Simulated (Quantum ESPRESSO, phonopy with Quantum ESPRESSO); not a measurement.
# Grüneisen parameters and expansion of BeSe (F-43m), part 7 of 8

Which modes of BeSe drive its thermal expansion?

Measurements to reproduce:
- bulk modulus 92 GPa near room temperature (given in “High-Throughput Prediction of Finite-Temperature Properties using the Quasi-Harmonic Approximation”, 2016, arXiv:1603.06924)

Quantum ESPRESSO 7.5; DFT LDA, scalar-relativistic, plane waves, GBRV ultrasoft pseudopotentials.

So far. Step 13 (Self-consistent run, V/V0 0.985): The run ends at a pressure of 1.31 GPa. Step 14 (Zone-centre response): The Born charges sum to zero within 0.011 e; the rest is removed before use. Acoustic frequencies in this log differ from zero by the error of the sum rule, which ph.x does not impose.

The database entry behind the starting cell differs from later determinations by our own check (about 1.3 % short), so it need not match the best structure at ambient conditions.

## Step 16: Phonons, V/V0 0.985

This step: DFT LDA, scalar-relativistic, plane waves, GBRV ultrasoft pseudopotentials (phonopy with Quantum ESPRESSO 4.10.0 / 7.5).

It took 2.8 min on 8 threads of Intel Xeon at 2.70GHz, shared host.

No mode is imaginary beyond numerical noise along the path. The highest zone-centre mode (no LO–TO term) moved by +2.1 % for a volume change of -1.5 %.

The time given is that of the 2 pw.x runs on displaced cells behind this step.

## Step 17: Ground state at this cell, V/V0 1.03

A tight ground state at this cell gives the energy of this member; its pressure is the stress at this cutoff, which can carry an offset from the finite basis.

This step: DFT LDA, scalar-relativistic, plane waves, GBRV ultrasoft pseudopotentials (Quantum ESPRESSO 7.5).

System of this step: BeSe. Symmetry: F-43m, No. 216, cubic system. Conventional cell: a = 5.135 Å, b = 5.135 Å, c = 5.135 Å, α = 90.00°, β = 90.00°, γ = 90.00°. Nearest to Be lie 4 Se at 2.22 Å. Nearest to Se lie 4 Be at 2.22 Å. Farther neighbours and most contacts between anions are not listed.

File scf.in:

```
&CONTROL
  calculation = 'scf'
  prefix      = 'x'
  outdir      = './tmp'
  pseudo_dir  = './pseudo'
  tprnfor     = .true.
  tstress     = .true.
/
&SYSTEM
  ibrav       = 0
  nat         = 2
  ntyp        = 2
  ecutwfc     = 45.0
  ecutrho     = 270.0
  occupations = 'fixed'
  nbnd        = 7
/
&ELECTRONS
  conv_thr         = 1.0d-12
  mixing_beta      = 0.7
  electron_maxstep = 100
/
ATOMIC_SPECIES
 Be      9.0122  Be.upf
 Se     78.9710  Se.upf
CELL_PARAMETERS angstrom
     0.000000000    2.567418889    2.567418889
     2.567418889    0.000000000    2.567418889
     2.567418889    2.567418889    0.000000000
ATOMIC_POSITIONS crystal
 Be     0.000000000   0.000000000   0.000000000
 Se     0.250000000   0.250000000   0.250000000
K_POINTS automatic
 10 10 10 0 0 0
```

Command:

```bash
$ OMP_NUM_THREADS=1 mpirun -n 8 pw.x -nk 8 -in scf.in > scf.out
```

What it wrote:

```text
[banner, memory and clock lines left out]
Program PWSCF v.7.5

     Message from routine setup:
     using ibrav=0 with symmetry is DISCOURAGED, use correct ibrav instead

     G-vector sticks info

     bravais-lattice index     =            0
     lattice parameter (alat)  =       6.8614  a.u.
     unit-cell volume          =     228.4109 (a.u.)^3
     number of atoms/cell      =            2
     number of atomic types    =            2
     number of electrons       =        10.00
[...]
atom    2 type  2   force =     0.00000000    0.00000000   -0.00000000

     Total force =     0.000000     Total SCF correction =     0.000000

     Computing stress (Cartesian axis) and pressure

          total   stress  (Ry/bohr**3)                   (kbar)     P=      -23.43
  -0.00015924   0.00000000  -0.00000000          -23.43        0.00       -0.00
   0.00000000  -0.00015924   0.00000000            0.00      -23.43        0.00
  -0.00000000   0.00000000  -0.00015924           -0.00        0.00      -23.43

     XML data file, charge density, pseudopotentials, collected wavefunctions
[key lines of the parts left out:]
!    total energy              =     -71.30229963 Ry
convergence has been achieved in   9 iterations
```

Run time: 5.3 s. Hardware: 8 MPI ranks.

The run ends at a pressure of -2.34 GPa.

## Step 18: Zone-centre response

In a polar crystal the Born charges and ε∞ give the long-range dipole term that a finite supercell misses. They are those of this k-mesh and were not tested on a denser one; where the gap is small they converge slowly, and the LO modes with them.

File ph.in:

```
phonons
&INPUTPH
  prefix = 'x'
  outdir = './tmp'
  fildyn = 'x.dyn'
  tr2_ph = 1.0d-18
  epsil  = .true.
/
0.000000000 0.000000000 0.000000000
```

scf.in is that of step 17.

Command:

```bash
$ OMP_NUM_THREADS=1 mpirun -n 8 ph.x -nk 8 -in ph.in > ph.out
```

What it wrote:

```text
[banner, memory and clock lines left out]
Program PHONON v.7.5

     ./tmp/x.save/

     IMPORTANT: XC functional enforced from input :
     Exchange-correlation= PZ
                           (   1   1   0   0   0   0   0)
     Any further DFT definition will be discarded
     Please, verify this is what you really want

     G-vector sticks info

     Reading collected, re-writing distributed wavefunctions in ./tmp/

     Number and degeneracy of irreps per q-point
       N         xq(1)         xq(2)         xq(3)   N irreps
[...]
freq (    1) =      -0.292489 [THz] =      -9.756383 [cm-1]
     freq (    2) =      -0.292489 [THz] =      -9.756383 [cm-1]
     freq (    3) =      -0.292489 [THz] =      -9.756383 [cm-1]
     freq (    4) =      15.030625 [THz] =     501.367677 [cm-1]
     freq (    5) =      15.030625 [THz] =     501.367677 [cm-1]
     freq (    6) =      15.030625 [THz] =     501.367677 [cm-1]
 **************************************************************************

     Mode symmetry, T_d (-43m)  point group:

     freq (   1-   3) =         -9.8  [cm-1]   --> T_2  G_15 P_4   I+R
     freq (   4-   6) =        501.4  [cm-1]   --> T_2  G_15 P_4   I+R
```

The job ended after 38 s (8 MPI ranks).

The Born charges sum to zero within 0.011 e; the rest is removed before use. Acoustic frequencies in this log differ from zero by the error of the sum rule, which ph.x does not impose.

## Step 19: A displaced supercell

One atom (for the harmonic constants) or a pair of atoms (for the cubic ones) is moved by a few hundredths of an ångström; the forces on all atoms give a column of force constants. The threshold is tight because the forces are small.

System of this step: BeSe. It takes space group Cm (No. 8, monoclinic). Conventional cell: a = 12.578 Å, b = 7.262 Å, c = 7.262 Å, α = 90.00°, β = 125.26°, γ = 90.00°. Nearest to Be lie 4 Se at 2.21 to 2.24 Å. Nearest to Be lie 4 Se at 2.22 Å. Be has 4 Se at 2.22 Å nearest. Nearest to Be lie 4 Se at 2.22 Å. Farther neighbours and most contacts between anions are not listed.

File disp-00001.in:

```
&CONTROL
  calculation = 'scf'
  prefix      = 'x'
  outdir      = './tmp'
  pseudo_dir  = './pseudo'
  tprnfor     = .true.
  disk_io     = 'none'
/
&SYSTEM
  ibrav       = 0
  nat         = 16
  ntyp        = 2
  ecutwfc     = 45.0
  ecutrho     = 270.0
  occupations = 'fixed'
  nbnd        = 42
/
&ELECTRONS
  conv_thr         = 1.0d-11
  mixing_beta      = 0.7
  electron_maxstep = 100
/
ATOMIC_SPECIES
 Be      9.0122  Be.upf
 Se     78.9710  Se.upf
CELL_PARAMETERS angstrom
     0.000000000    5.134837779    5.134837779
     5.134837779    0.000000000    5.134837779
     5.134837779    5.134837779    0.000000000
ATOMIC_POSITIONS crystal
 Be     0.002754154   0.000000000   0.000000000
 Be     0.500000000   0.000000000   0.000000000
 Be     0.000000000   0.500000000   0.000000000
 Be     0.500000000   0.500000000   0.000000000
 Be     0.000000000   0.000000000   0.500000000
 Be     0.500000000   0.000000000   0.500000000
 Be     0.000000000   0.500000000   0.500000000
 Be     0.500000000   0.500000000   0.500000000
 Se     0.125000000   0.125000000   0.125000000
 Se     0.625000000   0.125000000   0.125000000
 Se     0.125000000   0.625000000   0.125000000
 Se     0.625000000   0.625000000   0.125000000
 Se     0.125000000   0.125000000   0.625000000
 Se     0.625000000   0.125000000   0.625000000
 Se     0.125000000   0.625000000   0.625000000
 Se     0.625000000   0.625000000   0.625000000
K_POINTS automatic
 4 4 4 0 0 0
```

Command:

```bash
$ OMP_NUM_THREADS=1 mpirun -n 4 pw.x -nk 4 -in disp-00001.in > disp-00001.out
```

What it wrote:

```text
[banner, memory and clock lines left out]
Program PWSCF v.7.5

     Message from routine setup:
     using ibrav=0 with symmetry is DISCOURAGED, use correct ibrav instead

     G-vector sticks info

     bravais-lattice index     =            0
     lattice parameter (alat)  =      13.7227  a.u.
     unit-cell volume          =    1827.2871 (a.u.)^3
     number of atoms/cell      =           16
     number of atomic types    =            2
     number of electrons       =        80.00
[...]
atom    1 type  1   force =    -0.00018412   -0.00451576   -0.00451576
     atom    2 type  1   force =     0.00000369    0.00060617    0.00060617
     atom    3 type  1   force =     0.00028839   -0.00046500    0.00031929
[...]
atom   15 type  2   force =    -0.00002048   -0.00000634   -0.00000634
     atom   16 type  2   force =     0.00001981   -0.00000623   -0.00000623

     Total force =     0.007663     Total SCF correction =     0.000007
     Message from routine punch:
     Nothing written, as per user request (disk_io='none')
[key lines of the parts left out:]
!    total energy              =    -570.41805932 Ry
convergence has been achieved in  12 iterations
```

The job ended after 2.1 min (4 MPI ranks).

## Step 20: Lattice dynamics at this volume, V/V0 1.03

This step: DFT LDA, scalar-relativistic, plane waves, GBRV ultrasoft pseudopotentials (phonopy with Quantum ESPRESSO 4.10.0 / 7.5).

The job ended after 2.2 min (8 threads).

No mode is imaginary beyond numerical noise along the path. The highest zone-centre mode (no LO–TO term) moved by -4.0 % for a volume change of +3.0 %.

The time given is that of the 2 pw.x runs on displaced cells behind this step.

## Step 21: Ground state at this cell, V/V0 0.97

A tight ground state at this cell gives the energy of this member; its pressure is the stress at this cutoff, which can carry an offset from the finite basis.

This step: DFT LDA, scalar-relativistic, plane waves, GBRV ultrasoft pseudopotentials (Quantum ESPRESSO 7.5).

System of this step: BeSe. It takes space group F-43m (No. 216, cubic). The conventional cell has a = 5.033 Å, b = 5.033 Å, c = 5.033 Å, α = 90.00°, β = 90.00°, γ = 90.00°. Nearest to Be lie 4 Se at 2.18 Å. Nearest to Se lie 4 Be at 2.18 Å. Farther neighbours and most contacts between anions are not listed.

Edit scf.in of step 18 so:

```diff
@@ -26,5 +26,5 @@
 CELL_PARAMETERS angstrom
-     0.000000000    2.567418889    2.567418889
-     2.567418889    0.000000000    2.567418889
-     2.567418889    2.567418889    0.000000000
+     0.000000000    2.516565482    2.516565482
+     2.516565482    0.000000000    2.516565482
+     2.516565482    2.516565482    0.000000000
 ATOMIC_POSITIONS crystal
```

Command:

```bash
$ OMP_NUM_THREADS=1 mpirun -n 8 pw.x -nk 8 -in scf.in > scf.out
```

What it wrote:

```text
[banner, memory and clock lines left out]
Program PWSCF v.7.5

     Message from routine setup:
     using ibrav=0 with symmetry is DISCOURAGED, use correct ibrav instead

     G-vector sticks info

     bravais-lattice index     =            0
     lattice parameter (alat)  =       6.7255  a.u.
     unit-cell volume          =     215.1054 (a.u.)^3
     number of atoms/cell      =            2
     number of atomic types    =            2
     number of electrons       =        10.00
[...]
atom    2 type  2   force =     0.00000000   -0.00000000    0.00000000

     Total force =     0.000000     Total SCF correction =     0.000000

     Computing stress (Cartesian axis) and pressure

          total   stress  (Ry/bohr**3)                   (kbar)     P=       27.21
   0.00018494   0.00000000   0.00000000           27.21        0.00        0.00
   0.00000000   0.00018494   0.00000000            0.00       27.21        0.00
   0.00000000   0.00000000   0.00018494            0.00        0.00       27.21

     XML data file, charge density, pseudopotentials, collected wavefunctions
[key lines of the parts left out:]
!    total energy              =     -71.30220403 Ry
convergence has been achieved in   9 iterations
```

The job ended after 3.4 s (8 MPI ranks; 24 s of CPU time).

The run ends at a pressure of 2.72 GPa.

## Step 22: Born charges and dielectric tensor

In a polar crystal the Born charges and ε∞ give the long-range dipole term that a finite supercell misses. They are those of this k-mesh and were not tested on a denser one; where the gap is small they converge slowly, and the LO modes with them.

ph.in is that of step 18.

scf.in is that of step 21.

Command:

```bash
$ OMP_NUM_THREADS=1 mpirun -n 8 ph.x -nk 8 -in ph.in > ph.out
```

What it wrote:

```text
[banner, memory and clock lines left out]
Program PHONON v.7.5

     ./tmp/x.save/

     IMPORTANT: XC functional enforced from input :
     Exchange-correlation= PZ
                           (   1   1   0   0   0   0   0)
     Any further DFT definition will be discarded
     Please, verify this is what you really want

     G-vector sticks info

     Reading collected, re-writing distributed wavefunctions in ./tmp/

     Number and degeneracy of irreps per q-point
       N         xq(1)         xq(2)         xq(3)   N irreps
[...]
freq (    1) =      -0.026809 [THz] =      -0.894263 [cm-1]
     freq (    2) =      -0.026809 [THz] =      -0.894263 [cm-1]
     freq (    3) =      -0.026809 [THz] =      -0.894263 [cm-1]
     freq (    4) =      16.355209 [THz] =     545.551054 [cm-1]
     freq (    5) =      16.355209 [THz] =     545.551054 [cm-1]
     freq (    6) =      16.355209 [THz] =     545.551054 [cm-1]
 **************************************************************************

     Mode symmetry, T_d (-43m)  point group:

     freq (   1-   3) =         -0.9  [cm-1]   --> T_2  G_15 P_4   I+R
     freq (   4-   6) =        545.6  [cm-1]   --> T_2  G_15 P_4   I+R
```

Elapsed: 32 s, on 8 MPI ranks; 4.3 min of CPU time.

ε∞:

```
6.19 0.00 0.00
0.00 6.19 0.00
0.00 0.00 6.19
```

The Born charges sum to zero within 0.011 e; the rest is removed before use. Acoustic frequencies in this log differ from zero by the error of the sum rule, which ph.x does not impose.

## Step 23: A displaced supercell

One atom (for the harmonic constants) or a pair of atoms (for the cubic ones) is moved by a few hundredths of an ångström; the forces on all atoms give a column of force constants. The threshold is tight because the forces are small.

System of this step: BeSe. It takes space group Cm (No. 8, monoclinic). Conventional cell: a = 12.329 Å, b = 7.118 Å, c = 7.118 Å, α = 90.00°, β = 125.26°, γ = 90.00°. Be has 4 Se at 2.16 to 2.20 Å nearest. Be has 4 Se at 2.18 Å nearest. Nearest to Be lie 4 Se at 2.18 Å. Nearest to Be lie 4 Se at 2.18 Å. Farther neighbours and most contacts between anions are not listed.

Edit disp-00001.in of step 19 so:

```diff
@@ -26,7 +26,7 @@
 CELL_PARAMETERS angstrom
-     0.000000000    5.134837779    5.134837779
-     5.134837779    0.000000000    5.134837779
-     5.134837779    5.134837779    0.000000000
+     0.000000000    5.033130963    5.033130963
+     5.033130963    0.000000000    5.033130963
+     5.033130963    5.033130963    0.000000000
 ATOMIC_POSITIONS crystal
- Be     0.002754154   0.000000000   0.000000000
+ Be     0.002809809   0.000000000   0.000000000
  Be     0.500000000   0.000000000   0.000000000
```

Command:

```bash
$ OMP_NUM_THREADS=1 mpirun -n 4 pw.x -nk 4 -in disp-00001.in > disp-00001.out
```

What it wrote:

```text
[banner, memory and clock lines left out]
Program PWSCF v.7.5

     Message from routine setup:
     using ibrav=0 with symmetry is DISCOURAGED, use correct ibrav instead

     G-vector sticks info

     bravais-lattice index     =            0
     lattice parameter (alat)  =      13.4509  a.u.
     unit-cell volume          =    1720.8432 (a.u.)^3
     number of atoms/cell      =           16
     number of atomic types    =            2
     number of electrons       =        80.00
[...]
atom    1 type  1   force =    -0.00022148   -0.00531117   -0.00531117
     atom    2 type  1   force =     0.00000362    0.00062533    0.00062533
     atom    3 type  1   force =     0.00029479   -0.00046462    0.00033205
[...]
atom   15 type  2   force =    -0.00002227   -0.00000865   -0.00000865
     atom   16 type  2   force =     0.00002158   -0.00000841   -0.00000841

     Total force =     0.009123     Total SCF correction =     0.000002
     Message from routine punch:
     Nothing written, as per user request (disk_io='none')
[key lines of the parts left out:]
!    total energy              =    -570.41724233 Ry
convergence has been achieved in  13 iterations
```

The job ended after 2.1 min (4 MPI ranks; 8.3 min of CPU time).

## Step 24: Lattice dynamics at this volume, V/V0 0.97

This step: DFT LDA, scalar-relativistic, plane waves, GBRV ultrasoft pseudopotentials (phonopy with Quantum ESPRESSO 4.10.0 / 7.5).

The job ended after 2.1 min (8 threads; 15 min of CPU time).

No mode is imaginary beyond numerical noise along the path. The highest zone-centre mode (no LO–TO term) moved by +4.2 % for a volume change of -3.0 %.

The time given is that of the 2 pw.x runs on displaced cells behind this step.

## Step 25: Self-consistent run, V/V0 1.05

A tight ground state at this cell gives the energy of this member; its pressure is the stress at this cutoff, which can carry an offset from the finite basis.

This step: DFT LDA, scalar-relativistic, plane waves, GBRV ultrasoft pseudopotentials (Quantum ESPRESSO 7.5).

System of this step: BeSe. It takes space group F-43m (No. 216, cubic). The conventional cell has a = 5.168 Å, b = 5.168 Å, c = 5.168 Å, α = 90.00°, β = 90.00°, γ = 90.00°. Be has 4 Se at 2.24 Å nearest. Nearest to Se lie 4 Be at 2.24 Å. Farther neighbours and most contacts between anions are not listed.

Edit scf.in of step 22 so:

```diff
@@ -26,5 +26,5 @@
 CELL_PARAMETERS angstrom
-     0.000000000    2.516565482    2.516565482
-     2.516565482    0.000000000    2.516565482
-     2.516565482    2.516565482    0.000000000
+     0.000000000    2.583930076    2.583930076
+     2.583930076    0.000000000    2.583930076
+     2.583930076    2.583930076    0.000000000
 ATOMIC_POSITIONS crystal
```

Command:

```bash
$ OMP_NUM_THREADS=1 mpirun -n 8 pw.x -nk 8 -in scf.in > scf.out
```

What it wrote:

```text
[banner, memory and clock lines left out]
Program PWSCF v.7.5

     Message from routine setup:
     using ibrav=0 with symmetry is DISCOURAGED, use correct ibrav instead

     G-vector sticks info

     bravais-lattice index     =            0
     lattice parameter (alat)  =       6.9055  a.u.
     unit-cell volume          =     232.8460 (a.u.)^3
     number of atoms/cell      =            2
     number of atomic types    =            2
     number of electrons       =        10.00
[...]
atom    2 type  2   force =     0.00000000   -0.00000000    0.00000000

     Total force =     0.000000     Total SCF correction =     0.000000

     Computing stress (Cartesian axis) and pressure

          total   stress  (Ry/bohr**3)                   (kbar)     P=      -37.27
  -0.00025335  -0.00000000  -0.00000000          -37.27       -0.00       -0.00
  -0.00000000  -0.00025335  -0.00000000           -0.00      -37.27       -0.00
  -0.00000000  -0.00000000  -0.00025335           -0.00       -0.00      -37.27

     XML data file, charge density, pseudopotentials, collected wavefunctions
[key lines of the parts left out:]
!    total energy              =     -71.30139391 Ry
convergence has been achieved in   8 iterations
```

The job ended after 3.4 s (8 MPI ranks).

The run ends at a pressure of -3.73 GPa.

## Step 26: Zone-centre response

In a polar crystal the Born charges and ε∞ give the long-range dipole term that a finite supercell misses. They are those of this k-mesh and were not tested on a denser one; where the gap is small they converge slowly, and the LO modes with them.

ph.in is that of step 22.

scf.in is that of step 25.

Command:

```bash
$ OMP_NUM_THREADS=1 mpirun -n 8 ph.x -nk 8 -in ph.in > ph.out
```

What it wrote:

```text
[banner, memory and clock lines left out]
Program PHONON v.7.5

     ./tmp/x.save/

     IMPORTANT: XC functional enforced from input :
     Exchange-correlation= PZ
                           (   1   1   0   0   0   0   0)
     Any further DFT definition will be discarded
     Please, verify this is what you really want

     G-vector sticks info

     Reading collected, re-writing distributed wavefunctions in ./tmp/

     Number and degeneracy of irreps per q-point
       N         xq(1)         xq(2)         xq(3)   N irreps
[...]
freq (    1) =      -0.249332 [THz] =      -8.316825 [cm-1]
     freq (    2) =      -0.249332 [THz] =      -8.316825 [cm-1]
     freq (    3) =      -0.249332 [THz] =      -8.316825 [cm-1]
     freq (    4) =      14.632893 [THz] =     488.100756 [cm-1]
     freq (    5) =      14.632893 [THz] =     488.100756 [cm-1]
     freq (    6) =      14.632893 [THz] =     488.100756 [cm-1]
 **************************************************************************

     Mode symmetry, T_d (-43m)  point group:

     freq (   1-   3) =         -8.3  [cm-1]   --> T_2  G_15 P_4   I+R
     freq (   4-   6) =        488.1  [cm-1]   --> T_2  G_15 P_4   I+R
```

Wall time 42 s (8 MPI ranks); 5.5 min of CPU time.

ε∞:

```
6.09 0.00 0.00
0.00 6.09 0.00
0.00 0.00 6.09
```

The Born charges sum to zero within 0.012 e; the rest is removed before use. Acoustic frequencies in this log differ from zero by the error of the sum rule, which ph.x does not impose.

(Part 7 of 8 ends here.)

[Logs are printed without paths, hosts, clocks, repeated set-up lines and the standing remarks that a program may print on its own settings, such as how far it seeks lower states.]

[Hosts, paths, dates, database ids (printed as entryN), source tags and the programs' standing remarks are cut or masked in the printed files.]

[A step with changed settings may run another functional than the one named; its input shows which.]

[Of the runs on displaced cells, only some may be shown.]
